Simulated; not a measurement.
# AgI (Iodargyrite): band edges against volume

How does the volume move the gap of AgI (Iodargyrite)?

Calculated with an electronic-structure code; DFT PBE, scalar-relativistic, plane waves, PAW.

The database entry behind the starting cell is an old determination (1935), so it need not match the best structure at ambient conditions.

### 1. The starting structure

It takes space group P6_3mc (No. 186, hexagonal). The conventional cell has a = 4.590 Å, b = 4.590 Å, c = 7.520 Å, α = 90.00°, β = 90.00°, γ = 120.00°. Nearest to Ag lie 4 I at 2.78 to 2.82 Å. Nearest to I lie 4 Ag at 2.78 to 2.82 Å. Farther neighbours and most contacts between anions are not listed.

### 2. The cell as tabulated

The cell keeps its given size, so that the results do not carry the functional's error in volume. The ions relax in it.

File input.yaml:

```yaml
crystal:
  lattice:
    - [4.59, 0.0, 0.0]
    - [-2.295, 3.975057, 0.0]
    - [0.0, 0.0, 7.52]
  atoms:
    - { symbol: Ag, position: [0.666667, 0.333333, 0.63] }
    - { symbol: Ag, position: [0.333333, 0.666667, 0.13] }
    - { symbol: I, position: [0.666667, 0.333333, 0.0] }
    - { symbol: I, position: [0.333333, 0.666667, 0.5] }
kpoints:
  mp_grid: { grid: [9, 9, 4] }
hamiltonian:
  xc: pbe
scf:
  occupations: { method: gaussian, width: 0.02 }
output:
  forces: true
  stress: true
  eigenvalues: true
  populations: true
  write_density: true
  write_potential: true
  elf: true
  volumetric_format: npy
relax:
  adjacent_minimum: "off"
  f_tol: 0.001
  max_steps: 60
```

Launch:

```console
$ dft run input.yaml --threads 4 --pin off --max-ram 8192MiB --backend cpu --events-out ev --progress --plain --runs-dir out
```

Numbers of over 12 decimals in the logs are rounded to 6 here.

What it wrote:

```text
Warning: the atoms were moved onto the symmetric positions of the space group found under crystal.symmetry.tolerance 1.0e-5 (fractional; no operation is sought that the atoms, as they stand in a round, miss by more than twice it, and no atom is moved by as much as it), and the run uses the moved positions. Before a round's move an operation carried an atom to 4.59e-6 Å from where it should land, the largest such dist [...]
Warning: output.stress: scf.convergence.dr2_threshold = 1e-9 eV (the default of a walk held to its f_tol) is looser than the 4e-10 eV advised for a printed stress (1e-10 eV for each atom of the cell: 4). What an SCF threshold leaves in a stress goes as its square root, and in the free energy as the threshold itself, and one threshold admits the most on a small cell: [figures from the program's tests cut] Every solve  [...]
Engine: dft, aarch64-unknown-linux-gnu
Pseudopotentials: kind: paw
Pseudopotential: Ag, paw, valence charge 19, recommended cutoff 420 eV (normal), Ag.paw
Pseudopotential: I, paw, valence charge 17, recommended cutoff 420 eV (normal), I.paw
Functional definition: PBE
  parameter kappa = 0.804
  parameter beta = 0.066725
  exchange = pbe_x(kappa = kappa, mu = beta*pi^2/3)
  correlation = pbe_c(beta = beta)
Crystal: 4 atoms, lattice volume = 137.206 Å³
Basis set: ecut = 420 eV, 2731 PW (Γ), exchange–correlation on 64×64×108 points (8 copies of the dense FFT grid, shifted against one another)
Bands: 44, of which v1, the nominal top of the filled ones, is band 36 counted from 1 (35 counted from 0)
Symmetry: 12 space group operations
Space group: P63mc (ITA 186), of the structure as read, at distance tolerance 5.2e-5 Å
k-points: 36 of 324 (time reversal used)
Non-local potential: Ag, projectors of the file, l = 0: 3, l = 1: 2, l = 2: 2, l = 3: 1
Non-local potential: I, projectors of the file, l = 0: 2, l = 1: 2, l = 2: 2, l = 3: 2
PAW form: soft (Blöchl's): semilocal exchange-correlation on the pseudo side does not see the compensation charge
PAW one-centre angular grid: Ag, 590 points (default); XC on 64 Gauss nodes
PAW one-centre angular grid: I, 590 points (default); XC on 64 Gauss nodes
Initial density: superposition of atomic densities (neutral atoms: chi_scale 0, normalization atom), corrected by the library's trained network
Initial wavefunctions: pseudopotential atomic-orbital guess
Functional: x = pbe(κ = 0.804, μ = 0.219515), c = pbe(β = 0.066725)
SCF iter   1: F=—  HF=-30207.963029 eV  |F-HF|=—  |Δ(HF+E_count)|=         —  Δρ=9.52e-4  dr2=2.13e-3  ethr=1.77e-3  ⟨swp⟩=8.1  Hψ=7015  notcnv=0  defer=2
preconditioner: auto → Resta (q_TF=auto, 2.450 Å⁻¹)  ε∞=4.9  [insulator: Δε(μ)=1.371 eV  Ē_g=9.639 eV  σ=0.020 eV  W_gap=1.00  n_scr=34 (ndim 8)  ℏωp=19.0 eV  f_vac=0.219  D(μ)=0.00/eV (n_scr^D=0)  ε∞_Penn≈4.9]
SCF iter   2: F=—  HF=-30207.963834 eV  |F-HF|=—  |Δ(HF+E_count)|=   8.05e-4  Δρ=6.35e-4  dr2=8.85e-4  ethr=2.96e-6  ⟨swp⟩=2.9  Hψ=2957  notcnv=0  defer=110
SCF iter   3: F=—  HF=-30207.963862 eV  |F-HF|=—  |Δ(HF+E_count)|=   2.79e-5  Δρ=3.41e-4  dr2=1.65e-4  ethr=1.23e-6  ⟨swp⟩=2.0  Hψ=2242  notcnv=0  defer=110
SCF iter   4: F=—  HF=-30207.963884 eV  |F-HF|=—  |Δ(HF+E_count)|=   2.26e-5  Δρ=1.12e-4  dr2=1.74e-5  ethr=2.29e-7  ⟨swp⟩=2.0  Hψ=2165  notcnv=0  defer=110
SCF iter   5: F=—  HF=-30207.963917 eV  |F-HF|=—  |Δ(HF+E_count)|=   3.24e-5  Δρ=4.43e-5  dr2=4.04e-6  ethr=2.42e-8  ⟨swp⟩=2.0  Hψ=2028  notcnv=0  defer=110
SCF iter   6: F=—  HF=-30207.963924 eV  |F-HF|=—  |Δ(HF+E_count)|=   7.52e-6  Δρ=1.20e-5  dr2=2.51e-7  ethr=5.61e-9  ⟨swp⟩=2.0  Hψ=2121  notcnv=0  defer=110
SCF iter   7: F=-30207.963925 eV  HF=-30207.963925 eV  |F-HF|=3.23e-8  |Δ(HF+E_count)|=   3.72e-7  Δρ=6.55e-6  dr2=6.90e-8  ethr=1.39e-10  ⟨swp⟩=15.4  Hψ=12018  notcnv=0
SCF 1 converged in 7 iterations: F = -30207.963925 eV  dr2 = 6.90e-8
  greatest PAW one-centre occupation: 1.000 electrons in one spin orbital (limit 2), on the Ag atom at site 0 (counted from 0), in its partial waves of l = 0
relax step   1: F+E_penalty+E_count = -30207.96392453 eV  Δ(F+E_penalty+E_count) = +0.000e0 eV  max|allowed force component| = 8.244e-2 eV/Å  Δτ_max = 0.0000 Å  (7 SCF iters, dr2 threshold 1.00e-7 eV, accepted)
Initial density: handed on by an earlier stage of this run
Initial wavefunctions: those handed on with the density
iter 1 solved again at ethr=1.33e-6 eV; its pass at ethr=3.10e-3 eV (dr2=9.60e-4 eV) is discarded
SCF iter   1: F=—  HF=-30207.966713 eV  |F-HF|=—  |Δ(HF+E_count)|=         —  Δρ=8.86e-4  dr2=1.05e-3  ethr=1.33e-6  ⟨swp⟩=2.0  Hψ=4939  notcnv=0  defer=110
preconditioner: auto → Resta (q_TF=auto, 2.450 Å⁻¹)  ε∞=4.9  [insulator: Δε(μ)=1.369 eV  Ē_g=9.635 eV  σ=0.020 eV  W_gap=1.00  n_scr=34 (ndim 8)  ℏωp=19.0 eV  f_vac=0.218  D(μ)=0.00/eV (n_scr^D=0)  ε∞_Penn≈4.9]
SCF iter   2: F=—  HF=-30207.966381 eV  |F-HF|=—  |Δ(HF+E_count)|=   3.32e-4  Δρ=3.91e-4  dr2=1.85e-4  ethr=1.33e-6  ⟨swp⟩=2.8  Hψ=2641  notcnv=0  defer=110
SCF iter   3: F=—  HF=-30207.966361 eV  |F-HF|=—  |Δ(HF+E_count)|=   2.06e-5  Δρ=9.54e-5  dr2=5.36e-6  ethr=2.56e-7  ⟨swp⟩=3.0  Hψ=2698  notcnv=0  defer=110
SCF iter   4: F=—  HF=-30207.966363 eV  |F-HF|=—  |Δ(HF+E_count)|=   2.03e-6  Δρ=2.15e-5  dr2=5.80e-7  ethr=5.90e-10  ⟨swp⟩=17.8  Hψ=12467  notcnv=0
SCF iter   5: F=-30207.966363 eV  HF=-30207.966363 eV  |F-HF|=3.85e-8  |Δ(HF+E_count)|=   2.89e-9  Δρ=7.63e-6  dr2=9.78e-8  ethr=5.90e-10  ⟨swp⟩=9.6  Hψ=10261  notcnv=0
SCF 2 converged in 5 iterations: F = -30207.966363 eV  dr2 = 9.78e-8
  greatest PAW one-centre occupation: 1.000 electrons in one spin orbital (limit 2), on the Ag atom at site 1 (counted from 0), in its partial waves of l = 0
relax step   2: F+E_penalty+E_count = -30207.96636269 eV  Δ(F+E_penalty+E_count) = -2.438e-3 eV  max|allowed force component| = 1.390e-2 eV/Å  Δτ_max = 0.0129 Å  (5 SCF iters, dr2 threshold 4.25e-7 eV, accepted)
SCF iter   1: F=—  HF=-30207.966432 eV  |F-HF|=—  |Δ(HF+E_count)|=         —  Δρ=1.84e-4  dr2=4.58e-5  ethr=6.36e-7  ⟨swp⟩=3.0  Hψ=3156  notcnv=0  defer=110
preconditioner: auto → Resta (q_TF=auto, 2.450 Å⁻¹)  ε∞=4.9  [insulator: Δε(μ)=1.367 eV  Ē_g=9.632 eV  σ=0.020 eV  W_gap=1.00  n_scr=34 (ndim 8)  ℏωp=19.0 eV  f_vac=0.218  D(μ)=0.00/eV (n_scr^D=0)  ε∞_Penn≈4.9]
SCF iter   2: F=—  HF=-30207.966426 eV  |F-HF|=—  |Δ(HF+E_count)|=   6.79e-6  Δρ=8.19e-5  dr2=8.40e-6  ethr=6.36e-8  ⟨swp⟩=2.9  Hψ=2962  notcnv=0  defer=110
SCF iter   3: F=—  HF=-30207.966440 eV  |F-HF|=—  |Δ(HF+E_count)|=   1.47e-5  Δρ=1.99e-5  dr2=2.85e-7  ethr=1.17e-8  ⟨swp⟩=3.0  Hψ=2698  notcnv=0  defer=110
SCF iter   4: F=—  HF=-30207.966440 eV  |F-HF|=—  |Δ(HF+E_count)|=   1.19e-7  Δρ=4.82e-6  dr2=3.60e-8  ethr=3.96e-10  ⟨swp⟩=2.0  Hψ=2000  notcnv=0  defer=110
SCF iter   5: F=-30207.966440 eV  HF=-30207.966440 eV  |F-HF|=4.86e-9  |Δ(HF+E_count)|=   7.00e-9  Δρ=2.05e-6  dr2=8.21e-9  ethr=1.68e-11  ⟨swp⟩=14.1  Hψ=9790  notcnv=0
SCF 3 converged in 5 iterations: F = -30207.966440 eV  dr2 = 8.21e-9
relax step   3: F+E_penalty+E_count = -30207.96644038 eV  Δ(F+E_penalty+E_count) = -7.769e-5 eV  max|allowed force component| = 6.505e-4 eV/Å  Δτ_max = 0.0027 Å  (5 SCF iters, dr2 threshold 1.21e-8 eV, accepted)
iter 1 solved again at ethr=1.17e-11 eV; its pass at ethr=3.10e-3 eV (dr2=8.40e-9 eV) is discarded
SCF iter   1: F=—  HF=-30207.966431 eV  |F-HF|=—  |Δ(HF+E_count)|=         —  Δρ=2.11e-6  dr2=8.37e-9  ethr=1.17e-11  ⟨swp⟩=1.0  Hψ=4032  notcnv=0
SCF iter   2: F=—  HF=-30207.966440 eV  |F-HF|=—  |Δ(HF+E_count)|=   9.85e-6  Δρ=1.08e-6  dr2=3.39e-9  ethr=1.16e-11  ⟨swp⟩=2.0  Hψ=2770  notcnv=0
SCF iter   3: F=—  HF=-30207.966440 eV  |F-HF|=—  |Δ(HF+E_count)|=   3.62e-9  Δρ=6.27e-7  dr2=1.11e-9  ethr=4.70e-12  ⟨swp⟩=2.0  Hψ=2007  notcnv=0
SCF iter   4: F=-30207.966440 eV  HF=-30207.966440 eV  |F-HF|=8.73e-11  |Δ(HF+E_count)|=   1.51e-9  Δρ=2.11e-7  dr2=3.49e-11  ethr=1.39e-12  ⟨swp⟩=7.3  Hψ=7443  notcnv=0
SCF 4 converged in 4 iterations: F = -30207.966440 eV  dr2 = 3.49e-11
relax step   4: F+E_penalty+E_count = -30207.96644038 eV  Δ(F+E_penalty+E_count) = -2.819e-9 eV  max|allowed force component| = 6.453e-4 eV/Å  Δτ_max = 0.0000 Å  (4 SCF iters, accepted)
SCF converged after 4 iterations
Free energy (F): -30207.966440 eV
Harris-Foulkes:  -30207.966440 eV  (|F-HF|=8.73e-11)
Internal energy: -30207.966440 eV  (E = F + TS)
E sigma→0 (E₀):  -30207.966440 eV
Fermi energy:    7.467199 eV
--- Per-component energies (eV) ---
  E_band       = -1560.794288
  E_kinetic    = 1434.176887
  E_local      = -11049.060785  (includes V_loc(G=0)·N_el)
  E_nonlocal   = -16.160289
  E_hartree    = 5229.228769
  E_xc         = -623.282460
  E_vxc        = -723.468375  (∫ρ·V_xc dr)
  E_paw        = -17442.102268  (= ΣΔE_a)
  E_vpaw       = -1664.739906  (= ΣTr[D̂ρ^β])
  E_aug_tail   = 0.000593  (compensation charges beyond the density's cutoff)
  E_ewald      = -7740.766888
  E_smearing   = -0.000000  (= −TS)
  E_closure    = 0.000000  (closes the sum)
  Σ components = -30207.966440   (vs F -30207.966440, Δ=0.00e0)
--- Forces (eV/Å), atoms counted from 1 ---
  atom   1  Ag     0.00000000     0.00000000    -0.00064514
  atom   2  Ag     0.00000000    -0.00000000    -0.00064514
  atom   3  I     -0.00000000     0.00000000     0.00064554
  atom   4  I     -0.00000000    -0.00000000     0.00064554
  max |Σ_I F_I| component: 7.98e-7 eV/Å
--- Stress (GPa, compression-positive) ---
        1.806426       0.000000      -0.000000
        0.000000       1.806426       0.000000
       -0.000000       0.000000       1.830026
  P = ⅓ Tr σ = 1.8143 GPa (18.143 kbar)
--- Band table (eV; the first three rows and the last of 36) ---
  k-point 0: bands = [... 32 lower, 6.0684, 6.7161, 6.7836, 6.7836, 8.1506, 9.4320, 12.5569, 12.5569, ... 4 higher]
  k-point 1: bands = [... 32 lower, 6.1678, 6.1678, 6.6728, 6.6728, 8.8101, 9.4811, 12.3377, 12.6253, ... 4 higher]
  k-point 2: bands = [... 32 lower, 6.4146, 6.4146, 6.4146, 6.4146, 9.4470, 9.4470, 12.4244, 12.4244, ... 4 higher]
  k-point 35: bands = [... 32 lower, 4.8587, 4.8587, 5.6475, 5.6475, 10.7135, 10.7135, 12.4759, 12.4759, ... 4 higher]
--- Relaxed structure (4 steps of the walk, 4 accepted, 0 SCFs on fresh bases) ---
  F+E_penalty+E_count = -30207.96644038 eV   max|allowed force component| = 6.453e-4 eV/Å
  atoms:
    - { symbol: Ag, position: [0.666667, 0.333333, 0.627934] }
    - { symbol: Ag, position: [0.333333, 0.666667, 0.127934] }
    - { symbol: I, position: [0.666667, 0.333333, 0.00206577] }
    - { symbol: I, position: [0.333333, 0.666667, 0.502066] }
--- Löwdin populations: 4 sites ---
  site symbol       q [e]
     0     Ag     18.5312
     1     Ag     18.5312
     2      I     17.3344
     3      I     17.3344
  spilling = 0.003736 (of n_electrons = 72.000000)
```

Wall time 25 s (4 threads of Arm Neoverse V1, shared host); peak memory 0.55 GiB; 98 s of CPU time.

The steps of the relaxation:

```
step  energy less that of the first step (eV)  largest force component (eV/Å)
   1                                   0.0000                          0.0824
   2                                  -0.0024                          0.0139
   3                                  -0.0025                          0.0007
   4                                  -0.0025                          0.0006
```

Forces are held to the 12 operations that the run works with; a distortion that breaks them can't arise in this run.

The atoms that moved most (Å):

```csv
atom,dx,dy,dz,length
I4,0.000,0.000,0.016,0.016
Ag2,0.000,0.000,-0.016,0.016
Ag1,0.000,0.000,-0.016,0.016
I3,0.000,0.000,0.016,0.016
```

The relaxed structure:

```cif
data_structure
_symmetry_space_group_name_H-M 'P 1'
_symmetry_Int_Tables_number 1
_cell_length_a 4.5900
_cell_length_b 4.5900
_cell_length_c 7.5200
_cell_angle_alpha 90.000
_cell_angle_beta 90.000
_cell_angle_gamma 120.000
_cell_volume 137.21
loop_
_atom_site_label
_atom_site_type_symbol
_atom_site_fract_x
_atom_site_fract_y
_atom_site_fract_z
_atom_site_occupancy
Ag1 Ag 0.66667 0.33333 0.62793 1
Ag2 Ag 0.33333 0.66667 0.12793 1
I3 I 0.66667 0.33333 0.00207 1
I4 I 0.33333 0.66667 0.50207 1
```

This step gave:

* free energy: -30207.9664 eV
* pressure: 1.814 GPa
* energy per atom: -7551.9916 eV
* volume per atom: 34.30 Å³
* VBM k: 0, 0, 0
* CBM k: 0, 0, 0
* gap on the ground-state mesh: 1.367 eV
* direct gap on the ground-state mesh: 1.367 eV

Electrostatic potential energy in the ac plane at fractional y = 0.333, with atoms of Ag and I within 0.2 Å of it. With pseudopotentials it is smooth inside the atoms' cores, unlike the true potential.

Values in eV, 22 rows by 14 columns, each cell a mean:
```
 10  11  11  11  10   7  -4 -11   3  10   7  -9  -7   5
 10  11  11  11  11   9   2  -9 -10  -7  -9 -11  -1   7
 11  12  12  12  11  10   7   2  -5  -8  -7   0   6  10
 11  12  12  12  11  11  10   8   6   4   5   7   9  11
 11  12  12  12  11  11  10   8   5   3   4   7   9  11
 11  11  12  11  11  10   8   2  -8 -12  -9  -1   7  10
 11  11  11  11  11   9   4 -10 -21 -24 -23 -14   1   8
 10  10  10  10  10   8  -1 -17 -25 -25 -25 -21  -5   7
  9   9   9   9   9   8   0 -16 -25 -25 -25 -20  -4   7
  9   8   7   8   9   8   4  -8 -20 -23 -21 -12   2   8
  9   7   6   7   8   9   8   4  -4  -8  -6   2   7   9
  9   8   7   7   9  10  10   9   8   7   7   9  10  10
 10   9   9   9  10  10  11  11  10  10  10  11  11  11
 11  10  10  10  11  11  11  11  11  11  11  11  11  11
 11  11  11  11  11  11  12  12  12  12  12  12  12  11
 11  11  11  11  11  11  12  12  12  11  11  12  12  11
 11  10  10  10  11  11  11  11  11  11  11  11  11  11
 10  10   9   9  10  10  10  10   8   8   8   9  10  11
  9   9   8   9   9  10   8   5   0  -3  -2   4   8   9
  9   9   8   9   9   8   4  -6 -11 -11 -11  -8   2   8
  9   9   9   9   9   7  -2 -11  -2   7   2 -11  -6   5
  9  10  10  10  10   6  -6 -10   8  12  11  -6  -9   4
```
Columns run along a (4.6 Å; values clipped at the 3rd and 97th percentile), rows up along c (7.5 Å). Atoms in or near the plane, at fractional coordinates: Ag at (0.67, 0.63), I at (0.67, 0.00).

Valence density in the ac plane at fractional y = 0.333, with atoms of Ag and I within 0.2 Å of it. It is the smooth field of the valence electrons, not physical close to the nuclei.

Values in e/Å³, 22 rows by 14 columns, each cell a mean:
```
 0  0  0  0  0  0  1  2  8 13 10  3  1  0
 0  0  0  0  0  0  0  1  2  4  3  1  0  0
 0  0  0  0  0  0  0  0  1  1  1  0  0  0
 0  0  0  0  0  0  0  0  0  0  0  0  0  0
 0  0  0  0  0  0  0  0  0  0  0  0  0  0
 0  0  0  0  0  0  0  1  1  2  2  1  0  0
 0  0  0  0  0  0  0  2  6  9  7  2  1  0
 0  0  0  0  0  0  1  3 11 18 14  5  1  0
 0  0  0  0  0  0  1  3 10 16 13  5  1  0
 0  0  0  0  0  0  0  1  5  7  6  2  1  0
 0  0  0  0  0  0  0  0  1  1  1  0  0  0
 0  0  0  0  0  0  0  0  0  0  0  0  0  0
 0  0  0  0  0  0  0  0  0  0  0  0  0  0
 0  0  0  0  0  0  0  0  0  0  0  0  0  0
 0  0  0  0  0  0  0  0  0  0  0  0  0  0
 0  0  0  0  0  0  0  0  0  0  0  0  0  0
 0  0  0  0  0  0  0  0  0  0  0  0  0  0
 0  0  0  0  0  0  0  0  0  0  0  0  0  0
 0  0  0  0  0  0  0  0  0  1  0  0  0  0
 0  0  0  0  0  0  0  1  1  2  2  1  0  0
 0  0  0  0  0  0  1  1  5  9  7  2  1  0
 0  0  0  0  0  0  1  2 11 17 13  4  1  0
```
Columns run along a (4.6 Å), rows up along c (7.5 Å). Atoms in or near the plane, at fractional coordinates: Ag at (0.67, 0.63), I at (0.67, 0.00).

ELF in the ac plane at fractional y = 0.333, with atoms of Ag and I within 0.2 Å of it. It is the smooth field of the valence electrons, not physical close to the nuclei.

Values, 22 rows by 14 columns, each cell a mean:
```
0.41 0.15 0.07 0.11 0.33 0.64 0.67 0.57 0.33 0.22 0.27 0.52 0.65 0.69
0.36 0.11 0.04 0.08 0.28 0.59 0.69 0.64 0.55 0.48 0.52 0.62 0.68 0.66
0.23 0.06 0.02 0.04 0.18 0.44 0.64 0.68 0.66 0.65 0.65 0.68 0.66 0.52
0.09 0.03 0.01 0.02 0.07 0.20 0.35 0.45 0.49 0.50 0.50 0.47 0.38 0.25
0.05 0.02 0.01 0.02 0.04 0.09 0.14 0.17 0.18 0.18 0.18 0.17 0.15 0.11
0.07 0.05 0.05 0.05 0.07 0.11 0.16 0.23 0.32 0.37 0.35 0.25 0.18 0.13
0.11 0.14 0.17 0.15 0.12 0.14 0.23 0.38 0.54 0.62 0.58 0.43 0.26 0.16
0.17 0.30 0.39 0.33 0.21 0.16 0.26 0.47 0.67 0.80 0.72 0.53 0.31 0.17
0.27 0.48 0.58 0.52 0.34 0.18 0.24 0.45 0.65 0.76 0.70 0.51 0.29 0.16
0.40 0.61 0.67 0.63 0.47 0.23 0.18 0.33 0.51 0.58 0.54 0.39 0.21 0.18
0.51 0.66 0.69 0.67 0.56 0.31 0.17 0.20 0.32 0.38 0.35 0.23 0.16 0.23
0.55 0.66 0.69 0.67 0.58 0.37 0.17 0.14 0.18 0.21 0.19 0.15 0.15 0.28
0.48 0.60 0.64 0.62 0.52 0.33 0.15 0.10 0.11 0.13 0.12 0.10 0.12 0.25
0.33 0.44 0.48 0.46 0.36 0.21 0.09 0.05 0.04 0.05 0.04 0.04 0.07 0.16
0.13 0.20 0.23 0.21 0.16 0.08 0.04 0.02 0.01 0.01 0.01 0.02 0.03 0.06
0.07 0.10 0.11 0.10 0.08 0.05 0.03 0.04 0.05 0.06 0.05 0.04 0.03 0.04
0.09 0.12 0.13 0.12 0.10 0.08 0.10 0.18 0.28 0.33 0.30 0.21 0.12 0.08
0.12 0.15 0.17 0.16 0.13 0.14 0.28 0.48 0.61 0.64 0.62 0.53 0.33 0.16
0.15 0.16 0.18 0.16 0.15 0.24 0.52 0.68 0.68 0.67 0.67 0.69 0.59 0.31
0.19 0.15 0.16 0.15 0.18 0.39 0.65 0.66 0.60 0.55 0.58 0.64 0.67 0.50
0.27 0.14 0.13 0.14 0.23 0.53 0.67 0.59 0.40 0.28 0.34 0.55 0.66 0.62
0.36 0.15 0.10 0.13 0.29 0.61 0.66 0.53 0.25 0.38 0.25 0.47 0.64 0.68
```
Columns run along a (4.6 Å), rows up along c (7.5 Å). Atoms in or near the plane, at fractional coordinates: Ag at (0.67, 0.63), I at (0.67, 0.00).

### 3. Another volume, V/V0 1.06

Only what the input leaves free is relaxed, among it some of the cell's degrees of freedom.

The next volume of the series.

The cell differs from the one that the last finished run ended in (a 4.590 → 4.680 Å, b 4.590 → 4.680 Å, c 7.520 → 7.667 Å).

File input.yaml:

```yaml
crystal:
  lattice:
    - [4.6800230884, 0.0, 0.0]
    - [-2.3400115442, 4.0530188849, 0.0]
    - [0.0, 0.0, 7.6674884246]
  atoms:
    - { symbol: Ag, position: [0.6666666667, 0.3333333333, 0.6279342312] }
    - { symbol: Ag, position: [0.3333333333, 0.6666666667, 0.1279342312] }
    - { symbol: I, position: [0.6666666667, 0.3333333333, 0.0020657688] }
    - { symbol: I, position: [0.3333333333, 0.6666666667, 0.5020657688] }
kpoints:
  mp_grid: { grid: [9, 9, 4] }
hamiltonian:
  xc: pbe
scf:
  occupations: { method: gaussian, width: 0.02 }
output:
  forces: true
  stress: true
  eigenvalues: true
relax:
  adjacent_minimum: "off"
  f_tol: 0.001
  max_steps: 60
  cell: { stress_tol: 0.02, fix: [volume] }
```

What it wrote:

```text
[...]
Crystal: 4 atoms, lattice volume = 145.439 Å³
Basis set: ecut = 420 eV, 2815 PW (Γ), exchange–correlation on 64×64×108 points (8 copies of the dense FFT grid, shifted against one another)
Bands: 44, of which v1, the nominal top of the filled ones, is band 36 counted from 1 (35 counted from 0)
Symmetry: 12 space group operations
[...]
cell:  # Å, volume = 145.4386 Å³
    - [4.682597, 0, 0]
    - [-2.341298, 4.055248, 0]
    - [0, 0, 7.659063]
  atoms:
    - { symbol: Ag, position: [0.666667, 0.333333, 0.627575] }
    - { symbol: Ag, position: [0.333333, 0.666667, 0.127575] }
    - { symbol: I, position: [0.666667, 0.333333, 0.00242543] }
    - { symbol: I, position: [0.333333, 0.666667, 0.502425] }
[key lines of the parts left out:]
SCF converged after 7 iterations
Free energy (F): -30208.011362 eV
Fermi energy:    6.629191 eV
P = ⅓ Tr σ = 0.0390 GPa (0.390 kbar)
```

Wall time 26 s (4 threads); peak memory 0.56 GiB; 1.7 min of CPU time.

Step by step:

```
step  energy less that of the first step (eV)  largest force component (eV/Å)  pressure (GPa)  volume (Å³)
   1                                   0.0000                          0.0038            0.04       145.44
   2                                   0.0000                          0.0021            0.04       145.44
   3                                   0.0000                          0.0001            0.04       145.44
  4*                                   0.0000                          0.0001            0.04       145.44
```

Relaxation steps marked * repeat the geometry before them on a plane-wave basis chosen anew for their cell, so energy and pressure can jump there.

Forces are held to the 12 operations that the run works with; a distortion that breaks them can't arise in this run.

```
conventional cell, symmetrised  before  after  change
                         a (Å)   4.680  4.683  +0.1 %
                         b (Å)   4.680  4.683  +0.1 %
                         c (Å)   7.667  7.659  -0.1 %
              volume (Å³/atom)   36.36  36.36  +0.0 %
```

The relaxed structure:

```xyz
4
Lattice="4.6826 0.0000 0.0000 -2.3413 4.0552 0.0000 0.0000 0.0000 7.6591" Properties=species:S:1:pos:R:3 pbc="T T T"
Ag    2.3413    1.3517    4.8066
Ag    0.0000    2.7035    0.9771
I     2.3413    1.3517    0.0186
I     0.0000    2.7035    3.8481
```

(Continued in part 2 of 4.)

[Launcher and loader lines and one remark on files are left out of these logs.]

[Logs are printed without paths, hosts, clocks, repeated set-up lines and the standing remarks that a program may print on its own settings, such as how far it seeks lower states.]

[Hosts, paths, dates, database ids (printed as entryN), source tags and the programs' standing remarks are cut or masked in the printed files.]
